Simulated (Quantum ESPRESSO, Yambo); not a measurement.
Diamond (Fd-3m, 2 atoms a cell), treated twice.

Symmetry: Fd-3m, No. 227, cubic system. The conventional cell has a = 3.567 Å, b = 3.567 Å, c = 3.567 Å, α = 90.00°, β = 90.00°, γ = 90.00°. C has 4 C at 1.54 Å nearest.

```xyz
2
Lattice="0.0000 1.7834 1.7834 1.7834 0.0000 1.7834 1.7834 1.7834 0.0000" Properties=species:S:1:pos:R:3 pbc="T T T"
C     0.0000    0.0000    0.0000
C     0.8917    0.8917    0.8917
```

The cell and positions come from the Crystallography Open Database and are kept as given unless a step says otherwise.

The first (Yambo, G0W0 on PBE, norm-conserving files, 6×6×6 mesh, 29 bands, screening to 129.3 eV, Godby-Needs plasmon pole) moved the gap on the mesh from 4.21 eV to 5.46 eV.

Q: What gap does the second give (Yambo, evGW on PBE, norm-conserving files, 6×6×6 mesh, 29 bands, screening to 129.3 eV, Godby-Needs plasmon pole, carried to self-consistency)?

5.89 eV, that is +0.44 eV from the first. Updating W too weakens the screening and widens the gap further.

The 6×6×6 mesh is coarse for this cell, which bears on the long-range parts of exchange and screening.

Measured cost of this study's runs, whether or not they are used above (PBE, C, 2 atoms, cutoff 74 Ry), all on 4 MPI ranks of Arm Neoverse V1, shared host:

| program | run | k-mesh | bands | screening cutoff | frequencies | runs | wall time |
| --- | --- | --- | --- | --- | --- | --- | --- |
| Quantum ESPRESSO's pw.x | SCF | 10×10×10 | – | – | – | 1 | 2.1 s |
| Quantum ESPRESSO's pw.x | states at fixed density | 6×6×6 | 29 | – | – | 1 | 1.2 s |

Each time is that of one step. Some steps read the files of earlier runs, which need not all be listed here.

[Paths, hosts, dates, memory and timing lines, banners, echoed tables and standing remarks are left out of the program output.]

[Logs are printed without paths, hosts, clocks, repeated set-up lines and the standing remarks that a program may print on its own settings, such as how far it seeks lower states.]

[Runs of the session that timed out or met a known fault of the program may be left out.]

[Hosts, paths, dates, database ids (printed as entryN), source tags and the programs' standing remarks are cut or masked in the printed files.]

[This study's Quantum ESPRESSO runs used version 7.5.]
